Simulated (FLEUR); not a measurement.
## NiTe2 (Melonite): cost and accuracy of the basis cutoff

Aim: see how far the moments and order energies of NiTe2 (Melonite) move with the basis cutoff, and what each rung costs.

Method: PBE with U = 6 eV on Ni d; all-electron FLAPW, Dirac cores, scalar-relativistic bands, in FLEUR MaX-R8.1.

This is a report of a sequence of runs, with most program output left out.

The database entry behind the starting cell differs from later determinations by our own check (c about 0.7 % long), so it need not match the best structure at ambient conditions.

**1. Starting point**

It takes space group P-3m1 (No. 164, trigonal). Conventional cell: a = 3.861 Å, b = 3.861 Å, c = 5.297 Å, α = 90.00°, β = 90.00°, γ = 120.00°. Ni has 6 Te at 2.59 Å nearest. Nearest to Te lie 3 Ni at 2.59 Å. Farther neighbours and most contacts between anions are not listed.

As a file:

```cif
data_structure
_symmetry_space_group_name_H-M 'P 1'
_symmetry_Int_Tables_number 1
_cell_length_a 3.8610
_cell_length_b 3.8610
_cell_length_c 5.2970
_cell_angle_alpha 90.000
_cell_angle_beta 90.000
_cell_angle_gamma 120.000
_cell_volume 68.38
loop_
_atom_site_label
_atom_site_type_symbol
_atom_site_fract_x
_atom_site_fract_y
_atom_site_fract_z
_atom_site_occupancy
Ni1 Ni 0.00000 0.00000 0.00000 1
Te2 Te 0.33333 0.66667 0.25000 1
Te3 Te 0.66667 0.33333 0.75000 1
```

**2. Rung 1 (Kmax 2.16 1/bohr), start ferro +**

The ladder starts at a small basis and climbs, to see from where on the results stand still.

inpgen writes inp.xml from crystal.txt; cutoffs, mixing, functional, smearing and local orbitals are then set in the file. The k list default-1 (kpts.xml, not shown) is a Γ-centred 6×6×6 mesh; where the ranks do not divide the number of points, some are split in two of half the weight.

File inp.xml:

```
<?xml version="1.0" encoding="UTF-8" standalone="no"?>
<fleurInput fleurInputVersion="0.39">
   <comment>
      NiTe2
   </comment>
   <calculationSetup>
      <cutoffs Kmax="2.16" Gmax="6.5" GmaxXC="6.5" numbands="0"/>
      <scfLoop itmax="130" minDistance="0.0001" maxIterBroyd="15" imix="Anderson" alpha="0.05" precondParam="0.0" spinf="2.0" sdNocoIR="T"/>
      <coreElectrons ctail="T" frcor="F" kcrel="0" coretail_lmax="0"/>
      <xcFunctional name="pbe" relativisticCorrections="F"/>
      <magnetism jspins="2"/>
      <soc l_soc="F" theta="0.0" phi="0.0" spav="F"/>
      <expertModes spex="0" secvar="F"/>
      <geometryOptimization l_f="F" forcealpha="1.0" forcemix="BFGS" epsdisp="0.00001" epsforce="0.00001"/>
      <ldaU l_linMix="F" mixParam="0.05" spinf="1.0"/>
   </calculationSetup>
   <cell>
      <bzIntegration valenceElectrons="50.0" mode="hist" fermiSmearingEnergy="0.00110248">
         <kPointListSelection listName="default-1"/>
         <xi:include xmlns:xi="http://www.w3.org/2001/XInclude" href="kpts.xml"> </xi:include>
      </bzIntegration>
      <xi:include xmlns:xi="http://www.w3.org/2001/XInclude" href="sym.xml"> </xi:include>
      <bulkLattice scale="1.0">
         <bravaisMatrix>
            <row-1>    7.2962325670617023     0.0000000000000000     0.0000000000000000</row-1>
            <row-2>   -3.6481162835403000     6.3187227550079026     0.0000000000000000</row-2>
            <row-3>    0.0000000000000000     0.0000000000000000    10.0098792820061995</row-3>
         </bravaisMatrix>
      </bulkLattice>
   </cell>
   <atomSpecies>
      <species name="Nickel (Ni2.000" element="Ni" atomicNumber="28">
         <mtSphere radius="2.39" gridPoints="791" logIncrement="0.016"/>
         <atomicCutoffs lmax="8" lnonsphr="6"/>
         <electronConfig flipSpins="F">
            <coreConfig>(1s1/2) (2s1/2) (2p1/2) (2p3/2)</coreConfig>
            <valenceConfig>(3s1/2) (3p1/2) (3p3/2) (4s1/2) (3d3/2) (3d5/2)</valenceConfig>
            <stateOccupation state="(3d3/2)" spinUp="2.0" spinDown="1.2"/>
            <stateOccupation state="(3d5/2)" spinUp="3.0" spinDown="1.8"/>
         </electronConfig>
         <energyParameters s="4" p="4" d="3" f="4"/>
         <ldaU l="2" U="6.0" J="0.0" l_amf="F"/>
         <lo type="SCLO" l="0" n="3" eDeriv="0"/>
         <lo type="SCLO" l="1" n="3" eDeriv="0"/>
      </species>
      <species name="Tellurium (Te)" element="Te" atomicNumber="52">
         <mtSphere radius="2.39" gridPoints="791" logIncrement="0.016"/>
         <atomicCutoffs lmax="8" lnonsphr="6"/>
         <electronConfig flipSpins="F">
            <coreConfig>(1s1/2) (2s1/2) (2p1/2) (2p3/2) (3s1/2) (3p1/2) (3p3/2) (4s1/2) (3d3/2) (3d5/2) (4p1/2) (4p3/2)</coreConfig>
            <valenceConfig>(5s1/2) (4d3/2) (4d5/2) (5p1/2) (5p3/2)</valenceConfig>
            <stateOccupation state="(5p1/2)" spinUp="0.666667" spinDown="0.666667"/>
            <stateOccupation state="(5p3/2)" spinUp="1.333333" spinDown="1.333333"/>
         </electronConfig>
         <energyParameters s="5" p="5" d="5" f="4"/>
         <lo type="SCLO" l="2" n="4" eDeriv="0"/>
      </species>
   </atomSpecies>
   <atomGroups>
      <atomGroup species="Nickel (Ni2.000">
         <relPos label="                   1">.0000000000 .0000000000 .0000000000</relPos>
         <force calculate="T" relaxXYZ="TTT"/>
      </atomGroup>
      <atomGroup species="Tellurium (Te)">
         <relPos label="                   2">1.000/3.000 -1.000/3.000 1.000/4.000</relPos>
         <relPos label="                   3">-1.000/3.000 1.000/3.000 -1.000/4.000</relPos>
         <force calculate="T" relaxXYZ="TTT"/>
      </atomGroup>
   </atomGroups>
   <output dos="F" band="F" slice="F">
      <bandDOS minEnergy="-.5*Htr" maxEnergy="0.5*Htr" sigma="0.015" storeEVData="T"/>
      <plotting iplot="0" polar="F">
         <plot TwoD="T" vec1="  1.0  0.0  0.0" vec2="  0.0  1.0  0.0" vec3="  0.0  0.0  1.0" zero="  0.0  0.0  0.0" file="plot"/>
      </plotting>
      <moessbauerParams electricFieldGradient="F" isomerShift="F" coreHyperfine="F" valenceHyperfine="F"/>
   </output>
</fleurInput>
```

File crystal.txt:

```
NiTe2
&input film=F cartesian=F /
3.86099999999  0.00000000000  0.00000000000
-1.93050000000  3.34372408401  0.00000000000
0.00000000000  0.00000000000  5.29700000000
1.8897261246
1.0 1.0 1.0

3
28 0.00000000000  0.00000000000  0.00000000000 : 2.000
52 0.33333333333  0.66666666667  0.25000000000
52 0.66666666667  0.33333333333  0.75000000000

&kpt div1=6 div2=6 div3=6 gamma=T /
```

The run is started by

```
$ OMP_NUM_THREADS=1 inpgen -f crystal.txt > inpgen.log  # inp.xml is then edited as shown
$ OMP_NUM_THREADS=1 mpirun -n 4 fleur_MPI > fleur.log
```

Run time: 14 s. Hardware: 4 MPI ranks of Arm Neoverse V1, shared host; peak memory 0.23 GiB.

The spin moment in the muffin-tin sphere vanishes on all atoms.

Read from the output:

- free energy: -411263.4574 eV
- program's band gap on this mesh (in a metal only a level spacing): 0.01216 eV
- final state: non-magnetic

The moments were lost under the U: either the shell is closed or low-spin here, or a magnetic state was missed.

After 29 cycles the seed has died away: no moment is left.

**3. Rung 1 (Kmax 2.16 1/bohr), start antiferro q=(0,0,1/2) +-**

The second start gives the energy difference between the two end states, the quantity that is followed up the ladder. Its q is in fractions of the primitive cell's reciprocal vectors.

The k list default-1 (kpts.xml, not shown) is a Γ-centred 6×6×3 mesh.

Changes to inp.xml since step 2:

```diff
@@ -17,3 +17,3 @@
    <cell>
-      <bzIntegration valenceElectrons="50.0" mode="hist" fermiSmearingEnergy="0.00110248">
+      <bzIntegration valenceElectrons="100.0" mode="hist" fermiSmearingEnergy="0.00110248">
          <kPointListSelection listName="default-1"/>
@@ -26,3 +26,3 @@
             <row-2>   -3.6481162835403000     6.3187227550079026     0.0000000000000000</row-2>
-            <row-3>    0.0000000000000000     0.0000000000000000    10.0098792820061995</row-3>
+            <row-3>    0.0000000000000000     0.0000000000000000    20.0197585640123989</row-3>
          </bravaisMatrix>
@@ -39,2 +39,16 @@
             <stateOccupation state="(3d5/2)" spinUp="3.0" spinDown="1.8"/>
+         </electronConfig>
+         <energyParameters s="4" p="4" d="3" f="4"/>
+         <ldaU l="2" U="6.0" J="0.0" l_amf="F"/>
+         <lo type="SCLO" l="0" n="3" eDeriv="0"/>
+         <lo type="SCLO" l="1" n="3" eDeriv="0"/>
+      </species>
+      <species name="Nickel (Ni-2.000" element="Ni" atomicNumber="28">
+         <mtSphere radius="2.39" gridPoints="791" logIncrement="0.016"/>
+         <atomicCutoffs lmax="8" lnonsphr="6"/>
+         <electronConfig flipSpins="F">
+            <coreConfig>(1s1/2) (2s1/2) (2p1/2) (2p3/2)</coreConfig>
+            <valenceConfig>(3s1/2) (3p1/2) (3p3/2) (4s1/2) (3d3/2) (3d5/2)</valenceConfig>
+            <stateOccupation state="(3d3/2)" spinUp="1.2" spinDown="2.0"/>
+            <stateOccupation state="(3d5/2)" spinUp="1.8" spinDown="3.0"/>
          </electronConfig>
@@ -63,5 +77,14 @@
       </atomGroup>
+      <atomGroup species="Nickel (Ni-2.000">
+         <relPos label="                   2">.0000000000 .0000000000 1.000/2.000</relPos>
+         <force calculate="T" relaxXYZ="TTT"/>
+      </atomGroup>
       <atomGroup species="Tellurium (Te)">
-         <relPos label="                   2">1.000/3.000 -1.000/3.000 1.000/4.000</relPos>
-         <relPos label="                   3">-1.000/3.000 1.000/3.000 -1.000/4.000</relPos>
+         <relPos label="                   3">1.000/3.000 -1.000/3.000 1.000/8.000</relPos>
+         <relPos label="                   6">-1.000/3.000 1.000/3.000 -1.000/8.000</relPos>
+         <force calculate="T" relaxXYZ="TTT"/>
+      </atomGroup>
+      <atomGroup species="Tellurium (Te)">
+         <relPos label="                   4">1.000/3.000 -1.000/3.000 -3.000/8.000</relPos>
+         <relPos label="                   5">-1.000/3.000 1.000/3.000 3.000/8.000</relPos>
          <force calculate="T" relaxXYZ="TTT"/>
```

File crystal.txt:

```
NiTe2
&input film=F cartesian=F /
3.86099999999  0.00000000000  0.00000000000
-1.93050000000  3.34372408401  0.00000000000
0.00000000000  0.00000000000  10.59400000000
1.8897261246
1.0 1.0 1.0

6
28 0.00000000000  0.00000000000  0.00000000000 : 2.000
28 0.00000000000  0.00000000000  0.50000000000 : -2.000
52 0.33333333333  0.66666666667  0.12500000000
52 0.33333333333  0.66666666667  0.62500000000
52 0.66666666667  0.33333333333  0.37500000000
52 0.66666666667  0.33333333333  0.87500000000

&kpt div1=6 div2=6 div3=3 gamma=T /
```

Run time: 20 s. Hardware: 4 MPI ranks; peak memory 0.3 GiB.

The spin moment in the muffin-tin sphere vanishes on all atoms.

Read from the output:

| Quantity | Value |
| --- | --- |
| free energy | -822526.9148 eV |
| program's band gap on this mesh (in a metal only a level spacing) | 0.01216 eV |
| final state | non-magnetic |

The moments were lost under the U: either the shell is closed or low-spin here, or a magnetic state was missed.

This start lies -0.0 meV a seeded atom from the first; its moments have collapsed.

**4. Rung 2 (Kmax 2.7 1/bohr), start ferro +**

The k list default-1 (kpts.xml, not shown) is a Γ-centred 6×6×6 mesh.

Changes to inp.xml since step 3:

```diff
@@ -6,3 +6,3 @@
    <calculationSetup>
-      <cutoffs Kmax="2.16" Gmax="6.5" GmaxXC="6.5" numbands="0"/>
+      <cutoffs Kmax="2.7" Gmax="8.1" GmaxXC="8.1" numbands="0"/>
       <scfLoop itmax="130" minDistance="0.0001" maxIterBroyd="15" imix="Anderson" alpha="0.05" precondParam="0.0" spinf="2.0" sdNocoIR="T"/>
@@ -17,3 +17,3 @@
    <cell>
-      <bzIntegration valenceElectrons="100.0" mode="hist" fermiSmearingEnergy="0.00110248">
+      <bzIntegration valenceElectrons="50.0" mode="hist" fermiSmearingEnergy="0.00110248">
          <kPointListSelection listName="default-1"/>
@@ -26,3 +26,3 @@
             <row-2>   -3.6481162835403000     6.3187227550079026     0.0000000000000000</row-2>
-            <row-3>    0.0000000000000000     0.0000000000000000    20.0197585640123989</row-3>
+            <row-3>    0.0000000000000000     0.0000000000000000    10.0098792820061995</row-3>
          </bravaisMatrix>
@@ -39,16 +39,2 @@
             <stateOccupation state="(3d5/2)" spinUp="3.0" spinDown="1.8"/>
-         </electronConfig>
-         <energyParameters s="4" p="4" d="3" f="4"/>
-         <ldaU l="2" U="6.0" J="0.0" l_amf="F"/>
-         <lo type="SCLO" l="0" n="3" eDeriv="0"/>
-         <lo type="SCLO" l="1" n="3" eDeriv="0"/>
-      </species>
-      <species name="Nickel (Ni-2.000" element="Ni" atomicNumber="28">
-         <mtSphere radius="2.39" gridPoints="791" logIncrement="0.016"/>
-         <atomicCutoffs lmax="8" lnonsphr="6"/>
-         <electronConfig flipSpins="F">
-            <coreConfig>(1s1/2) (2s1/2) (2p1/2) (2p3/2)</coreConfig>
-            <valenceConfig>(3s1/2) (3p1/2) (3p3/2) (4s1/2) (3d3/2) (3d5/2)</valenceConfig>
-            <stateOccupation state="(3d3/2)" spinUp="1.2" spinDown="2.0"/>
-            <stateOccupation state="(3d5/2)" spinUp="1.8" spinDown="3.0"/>
          </electronConfig>
@@ -77,14 +63,5 @@
       </atomGroup>
-      <atomGroup species="Nickel (Ni-2.000">
-         <relPos label="                   2">.0000000000 .0000000000 1.000/2.000</relPos>
-         <force calculate="T" relaxXYZ="TTT"/>
-      </atomGroup>
       <atomGroup species="Tellurium (Te)">
-         <relPos label="                   3">1.000/3.000 -1.000/3.000 1.000/8.000</relPos>
-         <relPos label="                   6">-1.000/3.000 1.000/3.000 -1.000/8.000</relPos>
-         <force calculate="T" relaxXYZ="TTT"/>
-      </atomGroup>
-      <atomGroup species="Tellurium (Te)">
-         <relPos label="                   4">1.000/3.000 -1.000/3.000 -3.000/8.000</relPos>
-         <relPos label="                   5">-1.000/3.000 1.000/3.000 3.000/8.000</relPos>
+         <relPos label="                   2">1.000/3.000 -1.000/3.000 1.000/4.000</relPos>
+         <relPos label="                   3">-1.000/3.000 1.000/3.000 -1.000/4.000</relPos>
          <force calculate="T" relaxXYZ="TTT"/>
```

File crystal.txt:

```
NiTe2
&input film=F cartesian=F /
3.86099999999  0.00000000000  0.00000000000
-1.93050000000  3.34372408401  0.00000000000
0.00000000000  0.00000000000  5.29700000000
1.8897261246
1.0 1.0 1.0

3
28 0.00000000000  0.00000000000  0.00000000000 : 2.000
52 0.33333333333  0.66666666667  0.25000000000
52 0.66666666667  0.33333333333  0.75000000000

&kpt div1=6 div2=6 div3=6 gamma=T /
```

Elapsed: 47 s, on 4 MPI ranks; peak memory 0.23 GiB; 3.1 min of CPU time.

Numbers from this step:

```
free energy                                                       : -411282.9429 eV
program's band gap on this mesh (in a metal only a level spacing) : 1.58e-6 eV
final state                                                       : non-magnetic
```

The moments were lost under the U: either the shell is closed or low-spin here, or a magnetic state was missed.

After 80 cycles the seed has died away: no moment is left.

**5. Rung 2 (Kmax 2.7 1/bohr), start antiferro q=(0,0,1/2) +-**

The k list default-1 (kpts.xml, not shown) is a Γ-centred 6×6×3 mesh.

Changes to inp.xml since step 4:

```diff
@@ -17,3 +17,3 @@
    <cell>
-      <bzIntegration valenceElectrons="50.0" mode="hist" fermiSmearingEnergy="0.00110248">
+      <bzIntegration valenceElectrons="100.0" mode="hist" fermiSmearingEnergy="0.00110248">
          <kPointListSelection listName="default-1"/>
@@ -26,3 +26,3 @@
             <row-2>   -3.6481162835403000     6.3187227550079026     0.0000000000000000</row-2>
-            <row-3>    0.0000000000000000     0.0000000000000000    10.0098792820061995</row-3>
+            <row-3>    0.0000000000000000     0.0000000000000000    20.0197585640123989</row-3>
          </bravaisMatrix>
@@ -39,2 +39,16 @@
             <stateOccupation state="(3d5/2)" spinUp="3.0" spinDown="1.8"/>
+         </electronConfig>
+         <energyParameters s="4" p="4" d="3" f="4"/>
+         <ldaU l="2" U="6.0" J="0.0" l_amf="F"/>
+         <lo type="SCLO" l="0" n="3" eDeriv="0"/>
+         <lo type="SCLO" l="1" n="3" eDeriv="0"/>
+      </species>
+      <species name="Nickel (Ni-2.000" element="Ni" atomicNumber="28">
+         <mtSphere radius="2.39" gridPoints="791" logIncrement="0.016"/>
+         <atomicCutoffs lmax="8" lnonsphr="6"/>
+         <electronConfig flipSpins="F">
+            <coreConfig>(1s1/2) (2s1/2) (2p1/2) (2p3/2)</coreConfig>
+            <valenceConfig>(3s1/2) (3p1/2) (3p3/2) (4s1/2) (3d3/2) (3d5/2)</valenceConfig>
+            <stateOccupation state="(3d3/2)" spinUp="1.2" spinDown="2.0"/>
+            <stateOccupation state="(3d5/2)" spinUp="1.8" spinDown="3.0"/>
          </electronConfig>
@@ -63,5 +77,14 @@
       </atomGroup>
+      <atomGroup species="Nickel (Ni-2.000">
+         <relPos label="                   2">.0000000000 .0000000000 1.000/2.000</relPos>
+         <force calculate="T" relaxXYZ="TTT"/>
+      </atomGroup>
       <atomGroup species="Tellurium (Te)">
-         <relPos label="                   2">1.000/3.000 -1.000/3.000 1.000/4.000</relPos>
-         <relPos label="                   3">-1.000/3.000 1.000/3.000 -1.000/4.000</relPos>
+         <relPos label="                   3">1.000/3.000 -1.000/3.000 1.000/8.000</relPos>
+         <relPos label="                   6">-1.000/3.000 1.000/3.000 -1.000/8.000</relPos>
+         <force calculate="T" relaxXYZ="TTT"/>
+      </atomGroup>
+      <atomGroup species="Tellurium (Te)">
+         <relPos label="                   4">1.000/3.000 -1.000/3.000 -3.000/8.000</relPos>
+         <relPos label="                   5">-1.000/3.000 1.000/3.000 3.000/8.000</relPos>
          <force calculate="T" relaxXYZ="TTT"/>
```

File crystal.txt:

```
NiTe2
&input film=F cartesian=F /
3.86099999999  0.00000000000  0.00000000000
-1.93050000000  3.34372408401  0.00000000000
0.00000000000  0.00000000000  10.59400000000
1.8897261246
1.0 1.0 1.0

6
28 0.00000000000  0.00000000000  0.00000000000 : 2.000
28 0.00000000000  0.00000000000  0.50000000000 : -2.000
52 0.33333333333  0.66666666667  0.12500000000
52 0.33333333333  0.66666666667  0.62500000000
52 0.66666666667  0.33333333333  0.37500000000
52 0.66666666667  0.33333333333  0.87500000000

&kpt div1=6 div2=6 div3=3 gamma=T /
```

The job ended after 41 s (4 MPI ranks; peak memory 0.31 GiB).

This step gave:

| Quantity | Value |
| --- | --- |
| free energy | -822565.8858 eV |
| program's band gap on this mesh (in a metal only a level spacing) | 0 eV |
| final state | non-magnetic |

The moments were lost under the U: either the shell is closed or low-spin here, or a magnetic state was missed.

This start lies -0.0 meV a seeded atom from the first, a change of +0.0 meV since rung 1; its moments have collapsed.

(Continued in part 2 of 3.)

[Logs and program files are shortened in this print: banners, set-up blocks, solver, clock and traceback lines can be left out without a mark of their own.]

[Logs are printed without paths, hosts, clocks, repeated set-up lines and the standing remarks that a program may print on its own settings, such as how far it seeks lower states.]

[Hosts, paths, dates, database ids (printed as entryN), source tags and the programs' standing remarks are cut or masked in the printed files.]

[Where a cell is said to come from a database of computed structures, the database is the Materials Project.]
